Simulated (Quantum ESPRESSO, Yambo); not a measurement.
Related calculations, starting from Si3N4 (Fd-3m).

```
Si N
1.0
     0.00000    3.89372    3.89372
     3.89372    0.00000    3.89372
     3.89372    3.89372    0.00000
Si N
6 8
Direct
  0.12500 0.12500 0.62500
  0.12500 0.62500 0.12500
  0.62500 0.12500 0.12500
  0.12500 0.12500 0.12500
  0.75000 0.75000 0.75000
  0.50000 0.50000 0.50000
  0.36756 0.36756 0.36756
  0.35269 0.88244 0.88244
  0.88244 0.88244 0.35269
  0.88244 0.35269 0.88244
  0.36756 0.36756 0.89731
  0.36756 0.89731 0.36756
  0.88244 0.88244 0.88244
  0.89731 0.36756 0.36756
```

The cell and positions are those that the Materials Project relaxed with its own functionals (PBE, PBE+U or r2SCAN), kept fixed. This is not the form that Si3N4 usually takes at ambient conditions.

G0W0 on PBE (4×4×4 mesh, Godby-Needs plasmon pole) with the screening cutoff raised and the other setting held. Program: Yambo 5.3.0.

| run | 1000 × cutoff^(−3/2) (eV^(−3/2)) | G0W0 gap (eV) |
| --- | --- | --- |
| 121 bands, screening to 163.3 eV | 0.4792 | 4.357 |
| 121 bands, screening to 68 eV | 1.783 | 4.278 |
| 121 bands, screening to 40.8 eV | 3.837 | 4.218 |

Question: Fit the values against 1000 × cutoff^(−3/2) by a straight line and predict the withheld run, 121 bands, screening to 129.3 eV (1000 × cutoff^(−3/2) = 0.6801). How good is the prediction?

Least squares: the means are x = 2.033 and y = 4.284 eV; Σ(x − x̄)(y − ȳ) = -0.2306 and Σ(x − x̄)² = 5.732, so the slope is -0.04023.

G0W0: 4.366 −0.0402 x eV, with an r.m.s. residual of 0.012 eV. It predicts 4.339 eV; the run gave 4.356 eV, a miss of +0.017 eV, 12 % of the range of the series. The form holds roughly.

An intercept here is a limit in this one setting alone. Bands and cutoff are coupled, so one setting never gives the basis limit.

Limits: not at the basis limit.

Measured cost of this study's runs, whether or not they are used above (PBE, Si3N4, 14 atoms, k-mesh 4×4×4, cutoff 72 Ry), on shared hosts:

| program | run | bands | screening cutoff | frequencies | hardware | wall time |
| --- | --- | --- | --- | --- | --- | --- |
| Quantum ESPRESSO's pw.x | SCF | – | – | – | 8 MPI ranks of AMD EPYC 7R43 (Zen 3) | 14 s |
| Quantum ESPRESSO's pw.x | states at fixed density | 384 | – | – | 8 MPI ranks of AMD EPYC 7R43 (Zen 3) | 51 s |

Each time is that of one step. Some steps read the files of earlier runs, which need not all be listed here.

[Paths, hosts, dates, memory and timing lines, banners, echoed tables and standing remarks are left out of the program output.]

[Logs are printed without paths, hosts, clocks, repeated set-up lines and the standing remarks that a program may print on its own settings, such as how far it seeks lower states.]

[Runs of the session that timed out or met a known fault of the program may be left out.]

[Hosts, paths, dates, database ids (printed as entryN), source tags and the programs' standing remarks are cut or masked in the printed files.]

[This study's Quantum ESPRESSO runs used version 7.5.]
